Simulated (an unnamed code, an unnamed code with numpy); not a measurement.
# SiC (Moissanite 3C) under biaxial strain, [111] free, part 3 of 3

How do the gap, the valleys and the masses of SiC (Moissanite 3C) change in a film strained to its substrate, grown along [111]? The cell was relaxed beforehand at this level; its volume lies 0.1 % under that of the starting entry.

unnamed code; DFT r2SCAN, scalar-relativistic, plane waves, PAW; PAW set soft_1.

So far, gap on the ground-state mesh (eV): step 2 (tight relaxation) 1.71; step 10 (band edges, strain -1 %) 1.65; step 12 (band edges, strain +1 %) 1.65; step 14 (band edges, strain -1.5 %) 1.62; step 16 (band edges, strain +1.5 %) 1.62.

## (18) Band edges, strain -2 %

input.yaml

```yaml
crystal:
  lattice:
    - [0.0346663503, 2.1694310449, 2.1694310449]
    - [2.1694310449, 0.0346663503, 2.1694310449]
    - [2.1694310449, 2.1694310449, 0.0346663503]
  atoms:
    - { symbol: Si, position: [-0.0007875174, -0.0007875174, -0.0007875174] }
    - { symbol: C, position: [0.7507875174, 0.7507875174, 0.7507875174] }
kpoints:
  mp_grid: { grid: [8, 8, 8] }
hamiltonian:
  xc: r2scan
  pseudopotentials: { kind: paw, paw: { folder: soft_1 } }
scf:
  occupations: { method: gaussian, width: 0.01 }
  n_extra_bands: 8
output:
  eigenvalues: true
  eigenstates:
    kpoints:
      - [0.0, 0.5, 0.5]
      - [4.4139e-05, 0.502762205, 0.502762205]
      - [0.002762205, 0.500044139, 0.502762205]
      - [0.002762205, 0.502762205, 0.500044139]
      - [0.001984385, 0.501984385, 0.503906348]
      - [-0.001921963, 0.501921963, 0.5]
      - [0.001984385, 0.503906348, 0.501984385]
      - [-0.001921963, 0.5, 0.501921963]
      [... 151 more points cut here ...]
checkpoint:
  read: start.run
  write: ck
  compress: false
  write_wavefunctions: false
  write_every: 100000
```

On the command line:

```console
$ dft run input.yaml --threads 4 --pin off --max-ram 9216MiB --backend cpu --events-out ev --progress --plain --runs-dir out
```

Numbers of over 12 decimals in the logs are rounded to 6 here.

The log of the run:

```text
[...]
Crystal: 2 atoms, lattice volume = 19.931 Å³
Basis set: ecut = 500 eV, 531 PW (Γ), exchange–correlation on 96×96×96 points (64 copies of the dense FFT grid, shifted against one another)
Bands: 12, of which v1, the nominal top of the filled ones, is band 4 counted from 1 (3 counted from 0)
Symmetry: 6 space group operations
[...]
k-points: 65 of 512 (time reversal used)
[...]
Fermi energy:    10.722470 eV
[...]
--- Band table (eV; the first three rows and the last of 65) ---
  k-point 0: bands = [-6.6465, 9.6657, 9.9325, 9.9325, 16.8108, 17.8916, 18.1597, 18.1597, ... 4 higher]
  k-point 1: bands = [-6.3176, 8.3584, 9.4894, 9.7054, 16.9868, 18.1716, 18.5290, 18.8976, ... 4 higher]
  k-point 2: bands = [-5.3568, 5.3766, 9.0680, 9.2455, 16.5890, 18.3648, 18.6756, 20.4319, ... 4 higher]
  k-point 64: bands = [-3.0566, 0.7174, 8.8983, 8.8983, 16.5482, 17.9851, 17.9851, 21.1136, ... 4 higher]
[key lines of the parts left out:]
SCF converged after 2 iterations
Free energy (F): -891.295888 eV
```

Elapsed: 4.2 s, on 4 threads of Intel Xeon at 2.50GHz (Skylake/Cascade Lake), shared host; peak memory 0.35 GiB.

Principal masses from central differences at 0.008 and 0.03 1/Å; none where several bands meet, where no mass tensor could be fitted or where the gap at the point is too small for a parabola; further search points (duplicates, points on the flank of a listed extremum, points without a mass tensor) are left out. Band extrema:

```
      band  point  k1   k2   k3  valleys in the zone  degeneracy  E - E_VBM (eV)  direct gap there (eV)  m1 (m_e)  m2 (m_e)  m3 (m_e)  DOS mass of one valley (m_e)  conductivity mass (m_e)  non-parabolicity (1/eV)
conduction      X   0  0.5  0.5                    3           1            1.58                  4.928     0.206     0.248     0.634                         0.319                    0.287                        -
   valence      Γ   0    0    0                    1           2               0                  6.878         -         -         -                             -                        -                        -
```

The gap is 1.580 eV, -130 meV against the first member of the series.

## (19) Cell, strain +2 %

input.yaml, the sections that differ from step 18:

```yaml
crystal:
  lattice:
    - [-0.0342638312, 2.1876341163, 2.1876341163]
    - [2.1876341163, -0.0342638312, 2.1876341163]
    - [2.1876341163, 2.1876341163, -0.0342638312]
  atoms:
    - { symbol: Si, position: [0.0, 0.0, 0.0] }
    - { symbol: C, position: [0.75, 0.75, 0.75] }
scf:
  occupations: { method: gaussian, width: 0.02 }
output:
  forces: true
  stress: true
  eigenvalues: true
relax:
  adjacent_minimum: "off"
  f_tol: 0.001
  max_steps: 60
# kpoints, hamiltonian: as in step 18
# checkpoint: removed
```

The log of the run:

```text
[...]
Crystal: 2 atoms, lattice volume = 21.431 Å³
Basis set: ecut = 500 eV, 537 PW (Γ), exchange–correlation on 96×96×96 points (64 copies of the dense FFT grid, shifted against one another)
Bands: 8, of which v1, the nominal top of the filled ones, is band 4 counted from 1 (3 counted from 0)
Symmetry: 6 space group operations
[...]
3.785118       3.785118      -7.556751
  P = ⅓ Tr σ = -7.5568 GPa (-75.568 kbar)
--- Band table (eV; the first three rows and the last of 65) ---
[...]
--- Relaxed structure (5 steps of the walk, 5 accepted, 0 SCFs on fresh bases) ---
  F+E_penalty+E_count = -891.29885761 eV   max|allowed force component| = 2.172e-4 eV/Å
  atoms:
    - { symbol: Si, position: [0.000623731, 0.000623731, 0.000623731] }
    - { symbol: C, position: [0.749376, 0.749376, 0.749376] }
[key lines of the parts left out:]
SCF converged after 2 iterations
Free energy (F): -891.298858 eV
Fermi energy:    9.857036 eV
```

Run time: 10 s. Hardware: 4 threads; peak memory 0.4 GiB.

With a free strain of -0.36 %, built into this cell, the stress on the free axis is gone.

## (20) Band edges, strain +2 %

input.yaml

```yaml
crystal:
  lattice:
    - [-0.0342638312, 2.1876341163, 2.1876341163]
    - [2.1876341163, -0.0342638312, 2.1876341163]
    - [2.1876341163, 2.1876341163, -0.0342638312]
  atoms:
    - { symbol: Si, position: [0.0006237308, 0.0006237308, 0.0006237308] }
    - { symbol: C, position: [0.7493762692, 0.7493762692, 0.7493762692] }
kpoints:
  mp_grid: { grid: [8, 8, 8] }
hamiltonian:
  xc: r2scan
  pseudopotentials: { kind: paw, paw: { folder: soft_1 } }
scf:
  occupations: { method: gaussian, width: 0.01 }
  n_extra_bands: 8
output:
  eigenvalues: true
  eigenstates:
    kpoints:
      - [0.0, 0.5, 0.5]
      - [-4.3626e-05, 0.502785382, 0.502785382]
      - [0.002785382, 0.499956374, 0.502785382]
      - [0.002785382, 0.502785382, 0.499956374]
      - [0.001938714, 0.501938714, 0.503939125]
      - [-0.002000411, 0.502000411, 0.5]
      - [0.001938714, 0.503939125, 0.501938714]
      - [-0.002000411, 0.5, 0.502000411]
      [... 98 more points cut here ...]
checkpoint:
  read: start.run
  write: ck
  compress: false
  write_wavefunctions: false
  write_every: 100000
```

The log of the run:

```text
[...]
Crystal: 2 atoms, lattice volume = 21.431 Å³
Basis set: ecut = 500 eV, 537 PW (Γ), exchange–correlation on 96×96×96 points (64 copies of the dense FFT grid, shifted against one another)
Bands: 12, of which v1, the nominal top of the filled ones, is band 4 counted from 1 (3 counted from 0)
Symmetry: 6 space group operations
[...]
k-points: 65 of 512 (time reversal used)
[...]
Fermi energy:    9.857140 eV
[...]
--- Band table (eV; the first three rows and the last of 65) ---
  k-point 0: bands = [-6.9783, 8.8662, 8.8662, 9.0630, 15.1671, 16.3521, 16.3521, 16.9783, ... 4 higher]
  k-point 1: bands = [-6.6753, 7.3300, 8.6714, 8.8321, 15.5952, 16.7222, 16.8670, 17.2986, ... 4 higher]
  k-point 2: bands = [-5.7933, 4.4534, 8.2777, 8.4027, 15.2132, 17.0619, 17.3581, 18.7133, ... 4 higher]
  k-point 64: bands = [-3.3134, 0.3662, 7.6833, 7.6833, 14.2248, 16.3076, 16.3076, 19.5278, ... 4 higher]
[key lines of the parts left out:]
SCF converged after 2 iterations
Free energy (F): -891.298858 eV
```

It took 3.5 s on 4 threads; peak memory 0.35 GiB; 12 s of CPU time.

Principal masses from central differences at 0.008 and 0.03 1/Å; none where several bands meet, where no mass tensor could be fitted or where the gap at the point is too small for a parabola. Band extrema:

```
      band  point  k1   k2   k3  valleys in the zone  degeneracy  E - E_VBM (eV)  direct gap there (eV)  m1 (m_e)  m2 (m_e)  m3 (m_e)  DOS mass of one valley (m_e)  conductivity mass (m_e)  non-parabolicity (1/eV)
conduction      X   0  0.5  0.5                    3           1           1.588                  4.852     0.209     0.252     0.653                         0.325                    0.292                        -
   valence      Γ   0    0    0                    1           1               0                  6.104      0.21      1.37      1.37                         0.732                    0.481                        -
```

The gap is 1.588 eV, -122 meV against the first member of the series.

## (21) The series

This step: DFT r2SCAN, scalar-relativistic, plane waves, PAW; PAW set soft_1 (unnamed code with numpy post-processing).

In-plane strain imposed, axis 111 free. Series, by row:

```
imposed strain  strain of the first free axis  strain of the second free axis  pressure (GPa)  volume (Å³/atom)  gap (eV)  VBM              CBM  electron conductivity mass (m_e)  hole conductivity mass (m_e)  next valence level below the top (eV)
         -0.02                        0.00387                               -            8.99             9.966      1.58    Γ    X (0,0.5,0.5)                             0.287                         0.631                                      -
        -0.015                        0.00288                               -             6.6             10.06     1.618    Γ    X (0,0.5,0.5)                             0.286                         0.629                                      -
         -0.01                        0.00189                               -            4.31             10.15     1.653    Γ    X (0,0.5,0.5)                             0.286                         0.648                                      -
        -0.005                        9.60e-4                               -             2.1             10.24     1.683    Γ    X (0,0.5,0.5)                             0.287                         0.678                                 0.0601
             0                              0                               -               0             10.34      1.71    Γ  X (0,-0.5,-0.5)                             0.288                         0.527                                      -
         0.005                       -9.20e-4                               -           -2.02             10.43     1.679    Γ    X (0,0.5,0.5)                             0.289                         0.483                                 0.0554
          0.01                       -0.00182                               -           -3.95             10.53     1.648    Γ    X (0,0.5,0.5)                              0.29                         0.481                                 0.1063
         0.015                       -0.00271                               -            -5.8             10.62     1.618    Γ    X (0,0.5,0.5)                             0.291                         0.481                                      -
          0.02                       -0.00359                               -           -7.56             10.71     1.588    Γ    X (0,0.5,0.5)                             0.292                         0.481                                      -
```

## (22) Outcome

```json
{
  "strain -2 %": "gap 1.580 eV, electron conductivity mass 0.287 mₑ",
  "strain -1.5 %": "gap 1.618 eV, electron conductivity mass 0.286 mₑ",
  "strain -1 %": "gap 1.653 eV, electron conductivity mass 0.286 mₑ",
  "strain -0.5 %": "gap 1.683 eV, electron conductivity mass 0.287 mₑ",
  "strain +0 %": "gap 1.710 eV, electron conductivity mass 0.288 mₑ",
  "strain +0.5 %": "gap 1.679 eV, electron conductivity mass 0.289 mₑ",
  "strain +1 %": "gap 1.648 eV, electron conductivity mass 0.29 mₑ",
  "strain +1.5 %": "gap 1.618 eV, electron conductivity mass 0.291 mₑ",
  "strain +2 %": "gap 1.588 eV, electron conductivity mass 0.292 mₑ"
}
```

What this shows: Under compression the gap changes by -65 meV for each per cent of compression (line through 5 points, worst residual 4 meV). Under tension the gap changes by -61 meV for each per cent of tension (line through 5 points, worst residual 1 meV). At small strain the free axis responds with -0.19 times the imposed strain. The strain splits the valence top: the next level lies 60 meV below it at -0.5 % and 106 meV below it at +1 %. Without spin–orbit coupling, spacings that are not well above its splitting, and the hole masses, are not those of the real crystal. The structure type is kept, and no dislocations or phase changes relieve the strain. Valleys keep the names that they have in the unstrained crystal. The electron mass in the table averages three directions; which valleys are lowest decides the masses in and across the plane. Masses in the series are curvatures where the edge is a single band and thermal averages where it is degenerate or crowded, so they are not all alike in kind. Semilocal functionals usually give gaps that are too small, and light masses that are too light along with them. The PAW files were made for PBE, whichever functional acts on the valence electrons.

[Launcher and loader lines and one remark on files are left out of these logs.]

[Logs are printed without paths, hosts, clocks, repeated set-up lines and the standing remarks that a program may print on its own settings, such as how far it seeks lower states.]

[Hosts, paths, dates, database ids (printed as entryN), source tags and the programs' standing remarks are cut or masked in the printed files.]
